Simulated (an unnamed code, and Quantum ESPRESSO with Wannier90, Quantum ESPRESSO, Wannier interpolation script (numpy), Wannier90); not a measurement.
# NbW: Hall conductivities by two programs

Aim: run one cell of NbW through two programs and see how far the Hall conductivities agree.

Calculated with the unnamed code, and Quantum ESPRESSO with Wannier90; PBE, plane waves, spinors with spin–orbit coupling; Wannier interpolation.

**1. The starting structure**

The structure is orthorhombic, space group Cmmm (No. 65). The conventional cell has a = 3.235 Å, b = 4.547 Å, c = 4.598 Å, α = 90.00°, β = 90.00°, γ = 90.00°. Nearest to Nb lie 4 Nb at 2.79 Å and 4 W at 2.81 Å. W has 4 W at 2.79 Å and 4 Nb at 2.81 Å nearest. Farther neighbours are not listed.

The cell is taken from the Materials Project. The cell comes from a database of computed structures and need not be a phase that has been made.

**2. The state with spin–orbit coupling, the unnamed code**

Without spin–orbit coupling the spin Hall conductivity of a non-magnetic crystal vanishes, so the run uses two-component states. It also sets the energy scale for the windows of the Wannier step. A path through the zone is solved too, as a test for the model.

Input file input.yaml:

```yaml
crystal:
  lattice:
    - [1.61742925, -2.2736268592, 0.0]
    - [1.61742925, 2.2736268592, 0.0]
    - [0.0, 0.0, 4.5984946638]
  atoms:
    - { symbol: Nb, position: [0.0, 0.0, 0.0] }
    - { symbol: W, position: [0.5, 0.5, 0.5] }
kpoints:
  mp_grid: { grid: [8, 8, 5] }
  band_path:
    path:
      - [0.0, 0.0, 0.0]
      - [-0.5, 0.5, 0.0]
      - [-0.3765179691, 0.6234820309, 0.0]
      - [0.3765179691, 0.3765179691, 0.0]
      - [0.0, 0.0, 0.0]
      - [0.0, 0.0, 0.5]
    npoints: 15
scf:
  occupations: { method: fermi_dirac, width: 0.05 }
  n_extra_bands: 27
  max_iter: 120
  lower_state_search: "off"
hamiltonian:
  xc: pbe
  pseudopotentials: { kind: paw_fr, paw: { folder: soft_1 } }
magnetization:
  noncollinear: true
  spin_orbit: true
output:
  write_bands: true
  eigenvalues: true
checkpoint:
  write: ck
```

Run with:

```sh
$ dft run input.yaml --threads 4 --pin off --max-ram 9216MiB --backend cpu --events-out ev --progress --plain --runs-dir out
```

Numbers of over 12 decimals in the logs are rounded to 6 here.

What it wrote:

```text
scf.n_extra_bands = 27 over 27 filled bands (N_el = 27.0): the run solves 54 bands
Engine: dft, aarch64-unknown-linux-gnu
Pseudopotentials: kind: paw_fr
Pseudopotential: Nb, paw, valence charge 13, recommended cutoff 420 eV (normal), soft_1/Nb.paw
Pseudopotential: W, paw, valence charge 14, recommended cutoff 420 eV (normal), soft_1/W.paw
Functional definition: PBE
  parameter kappa = 0.804
[...]
k-point 0: bands = [... 23 lower, 19.4603, 19.5102, 19.5102, 19.7963, 19.7963, 21.3838, 21.3838, 22.5247, ... 23 higher]
  k-point 1: bands = [... 23 lower, 19.2705, 19.4628, 19.4628, 20.1065, 20.1065, 20.3777, 20.3777, 22.3139, ... 23 higher]
  k-point 2: bands = [... 23 lower, 18.7961, 18.9121, 18.9121, 19.3070, 19.3070, 21.2521, 21.2521, 21.9920, ... 23 higher]
  k-point 62: bands = [... 23 lower, 18.1085, 19.0987, 19.0987, 20.6594, 20.6594, 21.1678, 21.1678, 21.8379, ... 23 higher]
[key lines of the parts left out:]
SCF converged after 9 iterations
Magnetization: |M| = 0.0000 μB,  M = (+0.0000, +0.0000, +0.0000) μB
Free energy (F): -14964.008154 eV
Fermi energy:    19.671905 eV
```

Wall time 9.1 s (4 threads of Arm Neoverse V2, shared host); peak memory 0.56 GiB.

Numbers from this step:

* Fermi energy: 19.67 eV

The run, held to time reversal, converged; its Fermi energy lies at 19.67 eV on this program's zero.

**3. Overlaps and projections**

The dense sums are done on a tight-binding model made from this coarse mesh. The frozen window covers the Fermi energy, where the model has to be best; the outer window reaches high to give the trial orbitals states to project on.

Trial orbitals: Nb 5s, Nb 5p, Nb 4d, W 6s, W 6p and W 5d (36 spinor functions). The windows are counted from the Fermi energy of the run before: outer to 37.8 eV above it, frozen to 3.0 eV.

input.yaml, the sections that differ from step 2:

```yaml
kpoints:
  mp_grid: { grid: [8, 8, 5] }
checkpoint:
  read: ck
output:
  wannier:
    kmesh: [5, 5, 3]
    projections:
      - { species: Nb, l: s, shell: 5 }
      - { species: Nb, l: p, shell: 5 }
      - { species: Nb, l: d, shell: 4 }
      - { species: W, l: s, shell: 6 }
      - { species: W, l: p, shell: 6 }
      - { species: W, l: d, shell: 5 }
    seedname: w
    disentanglement: { window: [11.93, 57.43], frozen_window: [11.93, 22.67] }
# crystal, scf, hamiltonian, magnetization: as in step 2
```

What it wrote:

```text
Nb: the file doesn't list 5p, so it is added from the neutral free atom; the dataset's partial waves leave at most 2.8e-3 of an orbital's norm unspanned inside its sphere
W: the file doesn't list 6p, so it is added from the neutral free atom; the dataset's partial waves leave at most 2.2e-3 of an orbital's norm unspanned inside its sphere
[...]
Crystal: 2 atoms, lattice volume = 33.821 Å³
[...]
k-point 0: bands = [... 23 lower, 19.4603, 19.5102, 19.5102, 19.7963, 19.7963, 21.3838, 21.3838, 22.5247, ... 23 higher]
  k-point 1: bands = [... 23 lower, 19.2705, 19.4628, 19.4628, 20.1065, 20.1065, 20.3776, 20.3776, 22.3139, ... 23 higher]
  k-point 2: bands = [... 23 lower, 18.7961, 18.9121, 18.9121, 19.3070, 19.3070, 21.2521, 21.2521, 21.9920, ... 23 higher]
  k-point 62: bands = [... 23 lower, 18.1085, 19.0987, 19.0987, 20.6594, 20.6594, 21.1678, 21.1678, 21.8379, ... 23 higher]
[key lines of the parts left out:]
SCF converged after 3 iterations
Magnetization: |M| = 0.0000 μB,  M = (+0.0000, +0.0000, +0.0000) μB
Free energy (F): -14964.008154 eV
Fermi energy:    19.671898 eV
```

The job ended after 24 s (4 threads; peak memory 0.78 GiB; 84 s of CPU time).

The run wrote the overlaps, projections and energies for the next step.

**4. Berry-phase sums**

Now the model is summed over the zone. Several meshes show the convergence; the finer ones use the symmetry of the state to skip equivalent points.

A script picks the subspace from the projections, lowers the spread by a short descent, and takes spin and orbital operators from the orthonormalised projections. Pairs of states closer than 0.02 eV are damped in the spin and orbital sums (the key broadening serves the optics alone). Meshes are rounded to multiples of the Wannier mesh, and the results are averaged over the point group, which imposes its zeros and equalities. The tops of the windows are set anew from the energies on the Wannier mesh. The key l_leaves_out drops the listed p shells from the orbital operator. 

Input file berry.in:

```
seed = w
model = projections
fermi_energy = 19.67190
temperature = 100
threads = 4
electrons = 11
meshes = 25 25 15  50 50 30  80 80 48
reduce_mesh = true
outer_window = 11.93 56.08
frozen_window = 11.93 22.67
subspace_iterations = 15
spread_steps = 150
start = atomic
l_leaves_out = 2 5  # p shells of the metals
broadening = 0.1
bands_file = bands.tsv
path = 0 0 0  -0.5 0.5 0  -0.37651797 0.62348203 0  0.37651797 0.37651797 0  0 0 0  0 0 0.5
check_window = 1.5
```

Run with:

```sh
$ python berry.py berry.in
```

What it wrote:

```text
Wannier interpolation of Berry-phase quantities

 bands 86, functions 36, k-points 75 (5 5 3), neighbours 8
 states in the outer window: 60 to 68; frozen: 10 to 18
 subspace: Omega_I = 36.0095 A^2 after 15 iterations; least singular value of the projections 3.53e-02; spread descent 150 steps; share on the trial orbitals 0.9866
 total spread 43.7835 A^2
   n      centre (A)                     spread (A^2)
   1   -0.8745    0.0000    0.0007     1.3408
   2    0.0011   -0.6239   -0.6212     1.3590
   3    0.0009   -0.6238   -0.6270     1.3585
   4   -0.0005   -0.6306    0.6186     1.3593
   5    0.8739    0.0006    0.0014     1.3402
   6    0.8754    0.0002    0.0004     1.3391
[...]
sums are averaged over 16 operations of the point group (8 with time reversal)
 Fermi level of the model for 11 electrons at 100 K: 19.6444 eV (-28 meV from the typed one)

 bands on the path within 1.5 eV of the Fermi level: miss against the run's own, r.m.s. 28.6 meV, largest 119 meV (711 levels)
 model ready after 24 s

 anomalous Hall conductivity at the Fermi level (S/cm)
   mesh            T = 0: yz          zx          xy    |  T: yz          zx          xy       seconds   points summed
   25   25   15          0.0         0.0         0.0  |         0.0         0.0         0.0       6.4      9375
   50   50   30          0.0         0.0         0.0  |         0.0         0.0         0.0       9.3     13950
   80   80   48          0.0         0.0         0.0  |         0.0         0.0         0.0      32.3     49275
 mesh 25 25 15: spin Hall z:xy x:yz y:zx    -616.3    -662.3    -730.4; orbital    4229.1    4340.2    4191.7; Nernst   0.000   0.000   0.000
 mesh 50 50 30: spin Hall z:xy x:yz y:zx    -616.2    -665.6    -736.6; orbital    4229.3    4363.0    4206.7; Nernst   0.000   0.000   0.000
 mesh 80 80 48: spin Hall z:xy x:yz y:zx    -608.7    -682.8    -733.0; orbital    4228.7    4355.4    4207.3; Nernst   0.000   0.000   0.000
 largest part removed by the averaging on the shifted mesh 25 25 15 (noise of model and mesh): ahc 8, shc 23, ohc 24

 at the Fermi level, T = 100 K: states below 11.000, density of states 1.183 /eV a cell
[...]
plasma energies xx yy zz (eV):    7.736    7.571    7.686
[...]
spin Hall conductivity ((hbar/e) S/cm); rows current, columns field
   x         0.0        0.0        0.0
             0.0        0.0     -682.8
             0.0      606.1        0.0
   y         0.0        0.0      775.6
             0.0        0.0        0.0
          -733.0        0.0        0.0
   z         0.0     -608.7        0.0
           692.7        0.0        0.0
             0.0        0.0        0.0
 orbital (atom-centred) Hall conductivity ((hbar/e) S/cm); rows current, columns field
   x         0.0        0.0        0.0
             0.0        0.0     4355.4
             0.0    -4481.9        0.0
   y         0.0        0.0    -4228.5
             0.0        0.0        0.0
          4207.3        0.0        0.0
   z         0.0     4228.7        0.0
         -4362.4        0.0        0.0
             0.0        0.0        0.0
[...]
done after 71 s
```

Wall time 72 s (4 threads); peak memory 0.44 GiB.

Counting electrons on the dense mesh moves the Fermi energy by -28 meV from the typed one; the mesh and smearing of the self-consistent run and the miss of the model all enter. All sums of the script use the moved value.

The model follows the run's bands within 1.5 eV of the Fermi energy to 29 meV r.m.s. and 119 meV at worst, inside the 50 and 400 meV that were set as limits.

On the meshes from coarse to fine the spin Hall component z:xy at 100 K reads -616, -616 and -609 (hbar/e) S/cm. The last step changes it by about 1 %, so at the Fermi energy the sum has settled for this model.

T = 100 K, mesh [80, 80, 48]. Spin Hall conductivity against shift of the Fermi energy, zero at the neutral filling; values in (hbar/e) S/cm:

| shift of the Fermi energy (eV) | z:xy | x:yz | y:zx |
| --- | --- | --- | --- |
| -1.50 | -681 | -176 | -283 |
| -1.40 | -927 | -281 | -393 |
| -1.35 | -914 | -351 | -462 |
| -1.25 | -1091 | -576 | -647 |
| -1.20 | -1159 | -654 | -800 |
| -1.10 | -1085 | -838 | -1193 |
| -1.00 | -442 | -659 | -669 |
| -0.95 | -234 | -538 | -291 |
| -0.85 | -121 | -498 | 95.2 |
| -0.75 | -198 | -494 | 139 |
| -0.70 | -236 | -530 | 143 |
| -0.60 | -452 | -739 | 87.9 |
| -0.55 | -492 | -745 | 40.5 |
| -0.45 | -394 | -350 | 4.1 |
| -0.35 | -345 | -125 | -88.4 |
| -0.30 | -339 | -115 | -154 |
| -0.20 | -487 | -294 | -371 |
| -0.10 | -528 | -556 | -636 |
| -0.05 | -532 | -633 | -691 |
| 0.00 | -609 | -683 | -733 |
| 0.05 | -694 | -684 | -801 |
| 0.10 | -760 | -712 | -864 |
| 0.20 | -794 | -739 | -938 |
| 0.30 | -694 | -679 | -915 |
| 0.35 | -610 | -634 | -865 |
| 0.45 | -528 | -488 | -672 |
| 0.55 | -485 | -297 | -482 |
| 0.60 | -518 | -398 | -564 |
| 0.70 | -562 | -434 | -599 |
| 0.75 | -553 | -432 | -626 |
| 0.85 | -503 | -441 | -700 |
| 0.95 | -450 | -428 | -751 |
| 1.00 | -416 | -420 | -752 |
| 1.10 | -361 | -420 | -723 |
| 1.20 | -268 | -396 | -639 |
| 1.25 | -186 | -381 | -606 |
| 1.35 | 121 | -282 | -534 |
| 1.40 | 246 | -244 | -535 |
| 1.50 | 118 | -231 | -474 |

**5. SCF on spinors, Quantum ESPRESSO**

The second program starts from the same cell.

Input file scf.in:

```
&control
  calculation = 'scf', prefix = 'w', outdir = './tmp', pseudo_dir = './pseudo'
/
&system
  ibrav = 0, nat = 2, ntyp = 2
  ecutwfc = 70
  occupations = 'smearing', smearing = 'fd', degauss = 0.003675
  nbnd = 55
  noncolin = .true., lspinorb = .true.
/
&electrons
  conv_thr = 1e-09, mixing_beta = 0.4, mixing_mode = 'plain', electron_maxstep = 100
/
CELL_PARAMETERS angstrom
 1.61742925 -2.27362686 0.00000000
 1.61742925 2.27362686 0.00000000
 0.00000000 0.00000000 4.59849466
ATOMIC_SPECIES
 Nb 1.0 Nb.upf
 W 1.0 W.upf
ATOMIC_POSITIONS crystal
 Nb 0.00000000 0.00000000 0.00000000
 W 0.50000000 0.50000000 0.50000000
K_POINTS automatic
 8 8 5 0 0 0
```

Run with:

```sh
$ OMP_NUM_THREADS=1 mpirun -n 4 pw.x -nk 4 -in scf.in > scf.out
```

What it wrote:

```text
[excerpt: banner, timings and solver notes left out]
Program PWSCF v.7.5 starts
     bravais-lattice index     =            0
     lattice parameter (alat)  =       5.2728  a.u.
     unit-cell volume          =     228.2374 (a.u.)^3
     number of atoms/cell      =            2
     number of atomic types    =            2
     number of electrons       =        27.00
     number of Kohn-Sham states=           55
[...]
Called by electrons:
     Called by c_bands:
     Called by *egterg:
     Called by h_psi:
     General routines
     Parallel routines
=------------------------------------------------------------------------------=
   JOB DONE.
=------------------------------------------------------------------------------=
=------------------------------------------------------------------------------=
   JOB DONE.
=------------------------------------------------------------------------------=
[key lines of the parts left out:]
!    total energy              =    -276.57996821 Ry
the Fermi energy is    19.8398 ev
convergence has been achieved in   9 iterations
```

This step gave:

```
Fermi energy : 19.84 eV
```

The run, held to time reversal, converged; its Fermi energy lies at 19.84 eV on this program's zero.

**6. States on the Wannier mesh**

This interface needs every point of a uniform mesh, without symmetry, and many empty states for the outer window.

Input file nscf.in:

```
&control
  calculation = 'nscf', prefix = 'w', outdir = './tmp', pseudo_dir = './pseudo', verbosity = 'low'
/
&system
  ibrav = 0, nat = 2, ntyp = 2
  ecutwfc = 70
  occupations = 'smearing', smearing = 'fd', degauss = 0.003675
  nbnd = 90
  noncolin = .true., lspinorb = .true.
  nosym = .true., noinv = .true.
/
&electrons
  conv_thr = 1e-09, mixing_beta = 0.4, mixing_mode = 'plain', electron_maxstep = 100, diago_full_acc = .true.
/
CELL_PARAMETERS angstrom
 1.61742925 -2.27362686 0.00000000
 1.61742925 2.27362686 0.00000000
 0.00000000 0.00000000 4.59849466
ATOMIC_SPECIES
 Nb 1.0 Nb.upf
 W 1.0 W.upf
ATOMIC_POSITIONS crystal
 Nb 0.00000000 0.00000000 0.00000000
 W 0.50000000 0.50000000 0.50000000
K_POINTS crystal
75
 0.0000000000 0.0000000000 0.0000000000 0.01333333
 0.0000000000 0.0000000000 0.3333333333 0.01333333
 0.0000000000 0.0000000000 0.6666666667 0.01333333
 ... (the rest of the uniform mesh)
```

Run with:

```sh
$ OMP_NUM_THREADS=1 mpirun -n 4 pw.x -nk 4 -in nscf.in > nscf.out
```

What it wrote:

```text
[excerpt: banner, timings and solver notes left out]
[banner, memory and clock lines left out]
     bravais-lattice index     =            0
     lattice parameter (alat)  =       5.2728  a.u.
     unit-cell volume          =     228.2374 (a.u.)^3
     number of atoms/cell      =            2
     number of atomic types    =            2
     number of electrons       =        27.00
     number of Kohn-Sham states=           90
     kinetic-energy cutoff     =      70.0000  Ry
     charge density cutoff     =     280.0000  Ry
[...]
42.9171  42.9171  44.5873  44.5873  46.9542  46.9542  47.4245  47.4245
    48.0438  48.0438  48.6079  48.6079  49.6262  49.6262  51.5444  51.5444
    52.6103  52.6103  53.3675  53.3675  53.8196  53.8196  54.2170  54.2170
    58.3594  58.3594  58.7373  58.7373  59.9804  59.9804  60.6182  60.6182
    61.8112  61.8112
     the Fermi energy is    19.8041 ev
     (compare with:    19.8398 eV, computed in scf)
     XML data file, pseudopotentials, collected wavefunctions
```

**7. Overlaps, projections and spin matrices**

Overlaps between neighbouring points give spreads and the position operator; the spin matrices serve the spin current.

Input file pw2wan.in:

```
&inputpp
  outdir = './tmp', prefix = 'w', seedname = 'w'
  write_mmn = .true., write_amn = .true., write_spn = .true., spn_formatted = .true.
/
```

Run with:

```sh
$ OMP_NUM_THREADS=1 mpirun -n 4 pw2wannier90.x -in pw2wan.in > pw2wannier90.out
```

What it wrote:

```text
[excerpt: banner, timings and solver notes left out]
[banner, memory and clock lines left out]
     Reading nscf_save data
     ./tmp/w.save/
     IMPORTANT: XC functional enforced from input :
     Exchange-correlation= PBE
                           (   1   4   3   4   0   0   0)
     Any further DFT definition will be discarded
     Please, verify this is what you really want
     Reading collected, re-writing distributed wavefunctions
      Spin CASE ( non-collinear )
  Wannier mode is: standalone
  -----------------
  *** Reading nnkp
  -----------------
[...]
0.000000    0.000000    0.000000  1  1  1    1.000000
[... cut ...]
  *** Compute  A projections
  Number of local k points =       75
  AMN calculated
  ---------------
  *** Compute  M
  ---------------
  Number of local k points =       75
  MMN calculated
  ------------------
  *** Compute  Spin
  ------------------
  Number of local k points =       75
  SPIN calculated
  *** Orbital terms are not computed
  *** SHC terms are not computed
  ----------------
  *** Write bands
  ----------------
  *** Plot info is not printed
  *** Parity info is not printed
  ------------
  *** Stop pp
  ------------
     Internal routines:
     Internal routines:
```

**8. Wannier90**

Wannier90 first disentangles the subspace, then fixes the gauge.

Input file w.win:

```
num_wann = 36
num_bands = 74
exclude_bands = 1-16
dis_win_max = 60.29
dis_froz_max = 22.84
dis_num_iter = 200
dis_conv_tol = 1e-7
dis_mix_ratio = 0.8
num_iter = 200
conv_tol = 1e-6
conv_window = 4
num_print_cycles = 50
guiding_centres = true
spinors = true
spn_formatted = true
write_u_matrices = true
begin projections
f=0.000000,0.000000,0.000000:s;p;d
f=0.500000,0.500000,0.500000:s;p;d
end projections
begin unit_cell_cart
ang
 1.61742925 -2.27362686 0.00000000
 1.61742925 2.27362686 0.00000000
 0.00000000 0.00000000 4.59849466
end unit_cell_cart
begin atoms_frac
Nb 0.00000000 0.00000000 0.00000000
W 0.50000000 0.50000000 0.50000000
end atoms_frac
mp_grid = 5 5 3
begin kpoints
 0.0000000000 0.0000000000 0.0000000000
 0.0000000000 0.0000000000 0.3333333333
 0.0000000000 0.0000000000 0.6666666667
 ... (the rest of the uniform mesh)
end kpoints
```

Run with:

```sh
$ OMP_NUM_THREADS=1 mpirun -n 4 wannier90.x w > wannier90.out
```

What it wrote:

```text
[excerpt: banners, tables of k-points and intermediate centres left out]
                                    SYSTEM
                                    ------
                              Lattice Vectors (Ang)
                    a_1     1.617429  -2.273627   0.000000
                    a_2     1.617429   2.273627   0.000000
                    a_3     0.000000   0.000000   4.598495
                   Unit Cell Volume:      33.82129  (Ang^3)
                        Reciprocal-Space Vectors (Ang^-1)
                    b_1     1.942337  -1.381754   0.000000
[...]
 All done: wannier90 exiting
```

Wannier90's subspace iteration was stopped at its cap, which is common practice; the check of the interpolation is the first test of the model.

This step gave:

```yaml
gauge_invariant_spread: 34.01 Å²
diagonal_spread: 0.01010 Å²
off_diagonal_spread: 6.327 Å²
total_spread: 40.35 Å²
```

Interpolated by postw90 (geninterp) along a path through the zone, the model misses the run's bands near the Fermi energy by 30 meV r.m.s. (138 meV at most).

(Part 1 of 2 ends here.)

[Logs and program files are shortened in this print: banners, set-up blocks, solver, clock and traceback lines can be left out without a mark of their own.]

[Logs are printed without paths, hosts, clocks, repeated set-up lines and the standing remarks that a program may print on its own settings, such as how far it seeks lower states.]

[Hosts, paths, dates, database ids (printed as entryN), source tags and the programs' standing remarks are cut or masked in the printed files.]

[Where a cell is said to come from a database of computed structures, the database is the Materials Project.]

[Lattice constants of own cells that a recipe calls measured were typed without a cited source.]
